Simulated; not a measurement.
# Monolayer Al2ZnS4: surface electronic structure, part 2 of 4

How far below the vacuum do the levels of monolayer Al2ZnS4 lie, and where along the normal do they sit?

DFT, PBEsol, plane-wave PAW, default files, scalar-relativistic (the session's first sound run).

So far, work function, upper face (eV): step 3 (relaxing the atoms) 6.74.

### 4. Layer-resolved bands, DOS and potential

The main run: bands along the zone's path, the projected DOS and the planar potential.

Input file input.yaml:

```yaml
crystal:
  lattice:
    - [3.6880178989, 3.0e-10, 0.0]
    - [-1.8440089497, 3.1939171899, 0.0]
    - [0.0, 0.0, 24.0116715719]
  atoms:
    - { symbol: S, position: [0.6666666667, 0.3333333333, 0.6812285852] }
    - { symbol: Zn, position: [0.3333333333, 0.6666666667, 0.655780918] }
    - { symbol: S, position: [0.3333333333, 0.6666666667, 0.5486118112] }
    - { symbol: Al, position: [0.6666666667, 0.3333333333, 0.50364917] }
    - { symbol: S, position: [0.0, 0.0, 0.4453749419] }
    - { symbol: Al, position: [0.0, 0.0, 0.3540304939] }
    - { symbol: S, position: [0.6666666667, 0.3333333333, 0.3156640299] }
kpoints:
  mp_grid: { grid: [12, 12, 1] }
scf:
  occupations: { method: fermi_dirac, width: 0.05 }
  n_extra_bands: 8
hamiltonian:
  xc: pbesol
  pseudopotentials: { kind: paw }
output:
  forces: true
  write_potential: true
  volumetric_format: []
  efg: { contact_densities: true }
  dos:
    projected: true
    de: 0.05
    e_range: [-30, 12]
    method: { smearing: { sigma: 0.15, scheme: gaussian } }
  eigenstates:
    kpoints:
      - [0.33333333, 0.33333333, 0.0]
      - [0.31666667, 0.31666667, 0.0]
      - [0.3, 0.3, 0.0]
      - [0.28333333, 0.28333333, 0.0]
      - [0.26666667, 0.26666667, 0.0]
      - [0.25, 0.25, 0.0]
      # [... 40 more points ...]
      - [0.36666667, 0.26666667, 0.0]
      - [0.35, 0.3, 0.0]
    e_range: [-8.0, 4.0]
    unfold:
      supercell_matrix: [[1, 0, 0], [0, 1, 0], [0, 0, 1]]
      layers:
        axis: 3
        edges: [0.145762, 0.396117, 0.458115, 0.541885, 0.603883, 0.854238]
efield:
  axis: 3
  dipole_correction: true
```

Launch:

```console
> dft run input.yaml --threads 2 --pin off --max-ram 4096MiB --backend cpu --events-out ev --progress --plain --runs-dir out
```

Numbers of over 12 decimals in the logs are rounded to 6 here.

What it wrote:

```text
[...]
Crystal: 7 atoms, lattice volume = 282.839 Å³
Basis set: ecut = 420 eV, 5553 PW (Γ), exchange–correlation on 50×50×324 points (8 copies of the dense FFT grid, shifted against one another)
Bands: 29, of which v1, the nominal top of the filled ones, is band 21 counted from 1 (20 counted from 0)
Symmetry: 6 space group operations
[...]
k-points: 19 of 144 (time reversal used)
[...]
SCF iter   1: F=—  HF=-7875.860695 eV  |F-HF|=—  |Δ(HF+E_count)|=         —  Δρ=3.80e-3  dr2=1.03e0  ethr=1.77e-3  p=-0.156 e·Å  D=-1.00e-1 V/Å  ΔV_dip=2.40 eV  dr2_dipole=5.49e-1  V_vac-E_F(+/−)=6.37/3.97 eV  ⟨swp⟩=10.2  Hψ=3702  notcnv=0  defer=12
[...]
SCF iter  13: F=-7875.759311 eV  HF=-7875.759311 eV  |F-HF|=6.32e-8  |Δ(HF+E_count)|=   1.23e-8  Δρ=1.88e-6  dr2=6.62e-8  ethr=2.38e-10  p=-0.215 e·Å  D=-1.37e-1 V/Å  ΔV_dip=3.30 eV  dr2_dipole=1.34e-8  V_vac-E_F(+/−)=6.74/3.44 eV  ⟨swp⟩=21.9  Hψ=5085  notcnv=0
SCF 1 converged in 13 iterations: F = -7875.759311 eV  dr2 = 6.62e-8
[...]
efield: sawtooth ramp at fractional position 0.9484 (kept from the solve that this one continues, or follows in the run), width 0.1000; the density the first Hamiltonian is built on has a dipole p = -0.215 e·Å; the dipole correction subtracts the counter field D = -1.37e-1 V/Å, which shifts the + side's vacuum level by +3.30 eV against the − side's; the planar-averaged density in the ramp window peaks in size at 4.3e-6 e/Å³
SCF converged after 13 iterations
Free energy (F): -7875.759311 eV
[...]
Internal energy: -7875.752628 eV  (E = F + TS)
E sigma→0 (E₀):  -7875.755970 eV
Entropy (-TS):   -0.006683 eV (-0.955 meV/atom)
Fermi energy:    0.630314 eV
Dipole field:    D = -0.137621 V/Å  (p = -0.215111 e·Å, saw-weighted, corrected)
Work function:   Φ+ = 6.7387 eV   Φ− = 3.4341 eV
[...]
--- Forces (eV/Å), atoms counted from 1 ---
  atom   1  S     -0.00000000     0.00000000     0.06942883
  atom   2  Zn     0.00000000    -0.00000000     0.05801319
  atom   3  S      0.00000000    -0.00000000     0.00823149
  atom   4  Al    -0.00000000     0.00000000     0.01549090
  atom   5  S     -0.00000000     0.00000000    -0.02990274
  atom   6  Al    -0.00000000     0.00000000    -0.05165991
  atom   7  S      0.00000000    -0.00000000    -0.06958000
  max |Σ_I F_I| component: 2.18e-5 eV/Å
--- PAW observables at the nuclei: V_zz in 10²¹ V/m², potentials from the cell's mean, atoms counted from 1 ---
  atom   1  S  V_zz =    -8.152941   η = 0.0000   by run symmetry: allowed
            electrostatic potential = -1627.401092 V   contact ρ = 19699.227636 e/Å³
  atom   2  Zn V_zz =    +9.369694   η = 0.0000   by run symmetry: allowed
            electrostatic potential = -3935.501592 V   contact ρ = 166273.964173 e/Å³
  atom   3  S  V_zz =    -5.018687   η = 0.0000   by run symmetry: allowed
            electrostatic potential = -1625.625852 V   contact ρ = 19699.924967 e/Å³
  atom   4  Al V_zz =    +1.335953   η = 0.0000   by run symmetry: allowed
            electrostatic potential = -1218.980747 V   contact ρ = 10040.445273 e/Å³
  atom   5  S  V_zz =    +4.512495   η = 0.0000   by run symmetry: allowed
            electrostatic potential = -1625.107130 V   contact ρ = 19699.461960 e/Å³
  atom   6  Al V_zz =    -1.902924   η = 0.0000   by run symmetry: allowed
            electrostatic potential = -1218.765261 V   contact ρ = 10041.825180 e/Å³
  atom   7  S  V_zz =    -7.907051   η = 0.0000   by run symmetry: allowed
            electrostatic potential = -1624.175382 V   contact ρ = 19699.184528 e/Å³
--- Band table (eV; the first three rows and the last of 19) ---
  k-point 0: bands = [... 17 lower, -1.8855, -0.4841, 0.9115, 0.9115, 0.9460, 2.3057, 2.6891, 3.3422, ... 4 higher]
  k-point 1: bands = [... 17 lower, -1.8205, -0.4108, 0.4419, 0.7852, 1.3018, 2.5761, 2.9658, 3.1603, ... 4 higher]
  k-point 2: bands = [... 17 lower, -1.7877, -0.5359, -0.3026, 0.4657, 1.7113, 2.5897, 3.1593, 3.6621, ... 4 higher]
  k-point 18: bands = [... 17 lower, -3.2826, -2.2990, -1.8574, 0.0804, 2.2690, 2.6974, 3.0351, 4.9946, ... 4 higher]
```

It took 22 s on 2 threads of Intel Xeon Platinum 8488C (Sapphire Rapids), shared host; peak memory 0.7 GiB; 43 s of CPU time.

Numbers from this step:

```
free energy                                    : -7875.7593 eV
energy at zero smearing                        : -7875.7560 eV
Fermi energy                                   : 0.6303 eV
zero of energy                                 : Fermi level
share of occupied states in no projected shell : 0.0108 of the occupied states in the window
DOS at the Fermi level                         : 0.9832 states/eV/cell
```

A(k,E), total over k along the path and E. Zero: Fermi level.

Values in eV⁻¹, 12 rows by 16 columns, each cell a mean:
```
2.1 1.7 2.0 2.1 1.9 2.5 2.1 2.6 2.0 1.6 1.1 0.6 0.3 0.8 2.0 2.1
1.0 1.1 1.1 1.1 1.3 0.8 0.8 0.6 1.1 0.8 1.1 1.6 1.8 1.4 1.0 1.0
0.1 0.1 0.1 0.1 0.2 1.4 2.9 2.3 0.6 0.8 1.0 0.6 0.5 0.9 0.4 0.1
1.0 1.0 1.0 1.0 1.4 1.5 0.5 1.0 1.5 1.5 1.4 1.8 2.0 1.3 1.0 1.0
0.2 0.2 0.6 1.3 1.7 1.2 1.1 1.1 1.6 1.0 1.0 1.2 1.2 0.9 0.2 0.2
0.9 1.3 1.4 1.2 0.7 1.1 1.5 1.3 1.1 1.7 1.1 0.5 0.5 0.7 1.3 1.0
1.4 1.3 1.7 2.3 2.7 2.8 3.1 3.1 2.2 1.2 1.5 1.8 1.9 1.9 1.5 1.4
2.3 2.3 2.2 1.4 1.7 2.0 1.7 1.7 2.0 2.6 2.9 1.8 1.1 1.2 1.8 2.2
2.2 2.1 1.7 2.2 2.3 2.5 2.3 2.5 2.3 2.3 2.2 3.0 3.6 3.1 2.4 2.2
4.1 3.8 4.0 4.4 4.1 3.3 3.0 3.0 3.9 3.7 3.4 3.9 4.2 4.5 4.3 4.2
4.0 4.8 4.8 4.2 3.3 3.0 2.9 2.9 3.1 4.0 4.3 3.6 3.4 3.5 4.3 4.0
1.9 1.3 0.9 1.1 1.2 1.2 1.1 1.1 1.2 1.2 0.9 1.2 1.2 1.2 1.3 1.9
```
Columns: k along the path (Å⁻¹) from 0 to 2.69; rows upwards: E (eV) from -7.7 to 2.55.

A(k,E), top over k along the path and E. Zero: Fermi level.

Ten even steps from '_' (0.02 eV⁻¹) to '@' (5.68 eV⁻¹), each cell a mean:
```
____________________________________________________________
____________________________________________________________
____________________________________________________________
____________________________________________________________
______________________::--::________________________________
__________________::--==::====::..__________________________
::::::::......::::..::______......::::............::::::::::
________....::--::--::........----::--====--::....__________
__________::..__::______________::________..::::::..________
________::..__::__________________..______________....______
__....::......______________________::______________..::..__
::::..________________________________......__________..::::
____________________________________________________________
________....__________________________....__________________
..........______________________________....________........
....______________________________________......____........
::::........________________________________..::::::::::::::
======------------------------------======++++****++++======
@@@@@@@@@@%%%%######**********##########%%%%%%%%%%%%@@@@@@@@
........::--====++++++++++++++++++====----::::::::..........
____________________________________________________________
____________________________________________________________
```
Columns: k along the path (Å⁻¹) from 0 to 2.69; rows upwards: E (eV) from -7.7 to 2.55.

A(k,E), middle over k along the path and E. Zero: Fermi level.

Ten even steps from '0' (0.01 eV⁻¹) to '9' (1.36 eV⁻¹), each cell a mean:
```
221123333465356422210000002332
333221112357775434212210133123
111222221001210000132223320111
000000000000000011001222201100
000000000000000000110000011000
000000000000000000001111100000
000000000000000000000011000000
000000001111111111000000000000
000000000000000000000000000000
000000000000000000000000000000
222111101346764433321111001122
111112457667986311134566642211
001234554488589974200000023100
333233212662224468842100001233
333321236400000331367766543333
112222343000000023211355632111
222233422111111121122111244222
332112321000000012210000012333
444455310000000002321000012444
223323200000000000243333333222
112441000000000000014311111111
654101233333333333200355555566
```
Columns: k along the path (Å⁻¹) from 0 to 2.69; rows upwards: E (eV) from -7.7 to 2.55.

A(k,E), bottom over k along the path and E. Zero: Fermi level.

Ten even steps from '_' (0.01 eV⁻¹) to '@' (2.82 eV⁻¹), each cell a mean:
```
==--::--++##++--::--==--::--==----::--::____________..++++==
--::------::--**==::..........::::::....--::..__..--==::..::
::--------::----==::__________....__..::::::::------..::--::
__________________----______::====--..__..::::::::__::..____
____________________::======--____..----..________::..______
________________________..____________..----::::--..________
____________________________________________....____________
____________________________________________________________
____________________________________________________________
____________________________________________________________
____________________________________________________________
____________________________________________________________
______....____________________......________________________
......______________..........____........____________......
::::::........::..::--##@@%%==::..____..::::--------::::::::
__..::----::::::++++##++--++##++****==::..::------::::::..__
::....__....====--##++------==##--::==**##**++++--........::
________..==----++::__________..==::............--==..______
......--++--::--::______________..--::..__________..--::....
..::==--..::::..__________________..::::....______..::--::..
++==......____________________________....____________..==++
__________..::::::..............::::::..____________________
```
Columns: k along the path (Å⁻¹) from 0 to 2.69; rows upwards: E (eV) from -7.7 to 2.55.

Peaks of A(k,E) at the labelled points: for each region the eleven nearest the zero at most, each over 6 % of that point's highest, and the highest may be left out; weight and spread sum the levels within three half widths or 0.3 eV, so near peaks share levels. Peaks of the spectral function, the first 40 of 107 rows:

```
point  weight on  E (eV)  A (1/eV)  weight near the peak  rms spread of levels (eV)
    K      total   -5.66      4.73                     3                      0.207
    K      total   -5.42     4.359                     2                      0.117
    K      total   -5.04     3.791                     1                          0
    K      total   -4.48     3.671                     1                          0
    K      total   -3.98     5.138                     2                      0.055
    K      total   -2.92     3.433                     1                          0
    K      total   -2.48     3.391                     1                          0
    K      total   -0.54     3.199                     1                          0
    K      total    1.64      3.42                     1                          0
    K      total    2.06     3.599                     1                          0
    K      total     2.4     3.506                     1                          0
    K        top   -6.14     6.667                 3.761                      0.122
    K        top   -5.98     6.679                 3.529                      0.104
    K        top   -5.66     2.342                 2.268                      0.234
    K        top   -5.42     3.533                 1.277                      0.102
    K        top   -4.48     2.303                 0.684                          0
    K        top   -3.92     0.577                 0.142                      0.031
    K        top   -2.92     2.814                 0.866                          0
    K        top    -2.5     0.997                 0.263                          0
    K        top   -0.54     3.028                 0.956                          0
    K     middle   -7.44     1.856                 0.578                          0
    K     middle   -6.32     1.198                 0.497                      0.084
    K     middle   -5.64     0.889                  0.27                      0.054
    K     middle   -5.04     0.582                 0.165                          0
    K     middle   -4.48     0.361                 0.088                          0
    K     middle   -3.92       1.2                 0.446                      0.052
    K     middle   -2.92     0.252                 0.061                          0
    K     middle   -2.48     0.802                 0.247                          0
    K     middle    1.64     0.486                 0.133                          0
    K     middle    2.06     1.106                 0.333                          0
    K     middle     2.4     0.456                 0.113                          0
    K     bottom   -7.02     2.966                 0.924                          0
    K     bottom   -6.34     0.657                 0.236                      0.082
    K     bottom   -5.64     0.262                  0.07                      0.104
    K     bottom   -5.04     1.293                 0.394                          0
    K     bottom   -4.02     2.022                 0.691                      0.041
    K     bottom    1.64     2.285                 0.695                          0
    K     bottom    2.08      0.92                 0.196                          0
    K     bottom     2.4     2.349                 0.711                          0
    Γ      total   -5.14     3.525                     1                          0
```

The DOS has structure finer than the step of the table below, so its rows give means over 1 eV, whole bins alone (the curve runs from -17.8 to 3.62 eV). Peaks (eV: height): total -13.3: 5.13, -5.9: 16.6, -2.7: 6.43, -0.7: 5.26; S 3p -5.0: 3.84, -4.4: 4.23, -2.7: 5.79, -0.7: 4.68; Zn 3d -5.9: 13.4; Al 3p -5.0: 0.794, 1.3: 0.757, 2.4: 1.06, 3.3: 1.84; S 3s -14.8: 2.62, -14.1: 1.85, -13.3: 4.12, -11.7: 2.87.

* holds the states left over by the projection beside any projected weight of its own. DOS against E, zero at the Fermi level; means over each step; 7 of 8 lines; values in states/eV/cell:

```
E (eV)  total     S 3p    Zn 3d    Al 3p     S 3s    Al 3s    Zn 4s
   -17      0        0        0        0        0        0        0
   -16  0.399  0.00704        0   0.0473    0.255   0.0888   1.6e-4
   -15   2.35   0.0346   2.4e-4    0.470     1.62    0.210  0.00278
   -14   1.65   0.0181   6.1e-4    0.374     1.17   0.0683  0.00688
   -13   1.64   0.0166  0.00386    0.243     1.30   0.0458   0.0263
   -12   1.77   0.0188   0.0889  0.00294     1.46  0.00123    0.195
   -11  0.192  0.00162   0.0131   3.8e-4    0.171   1.2e-5  0.00499
   -10      0        0        0        0        0        0        0
    -9  0.197    0.119   5.7e-5   0.0175  0.00230   0.0564   1.3e-5
    -8   1.70     1.03  0.00972    0.106   0.0831    0.460  0.00226
    -7   2.73     1.48    0.468    0.271    0.106    0.375   0.0168
    -6   11.6     2.38     8.29    0.530    0.122    0.112    0.105
    -5   4.66     3.16    0.511    0.603    0.143   0.0943    0.101
    -4   4.11     3.18    0.155    0.377    0.119   0.0472    0.176
    -3   4.00     3.53    0.102    0.153   0.0673   0.0217   0.0429
    -2   1.52     1.28    0.103   0.0249   0.0241  0.00420   0.0303
    -1   2.82     2.45    0.161   0.0245   0.0481   0.0139   0.0367
     0   1.20    0.636   0.0549    0.230   0.0585    0.108  0.00484
     1   1.74    0.339  0.00105    0.543    0.135    0.444  0.00121
     2   3.35    0.802  0.00155    0.732    0.190    0.991  0.00567
     3   2.60    0.297   1.0e-3     1.05    0.165    0.171   0.0267
```

Sums over each group's atoms; a table of it gives point samples, which can step over narrow peaks. The DOS of the group by E, zero at the Fermi level; 7 of 12 lines; values in states/eV:

```
E (eV)  layer 2: Zn 3d  other layers: S 3p  layer 1: S 3p  layer 3: S 3p  layer 1: S 3s  other layers: Al 3p  middle: Al 3p
   -17               0                   0              0              0              0                    0              0
   -16               0             0.00413         1.7e-5         5.6e-4         3.1e-6               0.0155        0.00579
   -15          2.8e-4              0.0308         2.9e-4         0.0122         2.5e-4                0.452          0.109
   -14          2.4e-4             0.00751         4.8e-5        0.00685         2.1e-4                0.112          0.277
   -13         0.00170             0.00493         3.1e-4        0.00186         9.7e-4              0.00938          0.105
   -12          0.0698              5.6e-4         0.0167        0.00270           1.28               3.4e-4        0.00193
   -11          6.6e-5                   0         6.2e-6              0         8.2e-4                    0         1.7e-6
   -10               0                   0              0              0              0                    0              0
    -9               0             0.00256              0         1.4e-4              0               3.8e-4         4.0e-5
    -8         0.00235               0.723         1.2e-4         0.0460         9.6e-5               0.0560         0.0173
    -7          0.0354               0.580        0.00139          0.282         7.1e-5                0.123         0.0169
    -6            11.8                1.56          0.379          0.443         0.0239                0.358          0.183
    -5           0.422                2.35          0.234          0.951         0.0453                0.325          0.395
    -4           0.163                1.70          0.351          0.816         0.0544               0.0629          0.300
    -3          0.0562                1.03          0.320           1.20        0.00850               0.0221         0.0954
    -2          0.0848              0.0247          0.711         0.0740         0.0146              0.00244        0.00385
    -1           0.167              0.0588           2.01          0.226         0.0256              0.00498         0.0185
     0          0.0575              0.0444          0.461         0.0245        0.00285                0.231         0.0231
     1          8.1e-4               0.219         0.0107         0.0780         1.0e-4                0.465         0.0617
     2         0.00216               0.708         0.0246          0.265         9.9e-4                0.551          0.216
     3          5.1e-4               0.104         0.0101         0.0433        0.00121                0.566          0.336
```

This run's widths, added to any smearing of the DOS itself: Gaussian 0.1 eV, Lorentzian 0.1 eV plus 0.05 an eV of depth. Table of intensity by binding energy, zero at the Fermi level; values in % of the maximum within 13 eV:

```
binding energy (eV)  100 eV  1486.7 eV  5950 eV  8047.8 eV
                 -1   0.321      0.389    0.667      0.603
                  0    2.38       2.55     4.46       3.99
                  1    10.7       10.2     14.5       12.4
                  2    5.22       5.55     8.08       6.97
                  3    5.67       9.06     14.2       12.1
                  4    7.39       12.5     25.7       24.0
                  5    14.8       20.0     29.9       26.4
                  6    99.3       99.4     67.0       47.2
                  7    11.9       15.0     21.0       18.4
                  8    2.78       5.75     15.0       14.3
                  9    1.17       2.23     6.17       5.94
                 10   0.883       2.10     7.74       7.67
                 11    1.97       6.39     28.0       28.0
                 12    5.42       19.5     89.6       89.9
                 13    2.05       13.8     72.2       73.4
                 14    1.32       13.4     76.4       78.4
                 15   0.821       11.7     72.0       74.7
                 16   0.323       3.82     23.2       24.1
                 17   0.166       1.17     6.61       6.82
```

(Continued in part 3 of 4.)

[Logs are printed without paths, hosts, clocks, repeated set-up lines and the standing remarks that a program may print on its own settings, such as how far it seeks lower states.]

[Hosts, paths, dates, database ids (printed as entryN), source tags and the programs' standing remarks are cut or masked in the printed files.]

[Maps of the electrostatic potential energy from the program leave out the sawtooth potential of an applied field or a dipole correction, so their vacuum need not be flat; work functions include it.]
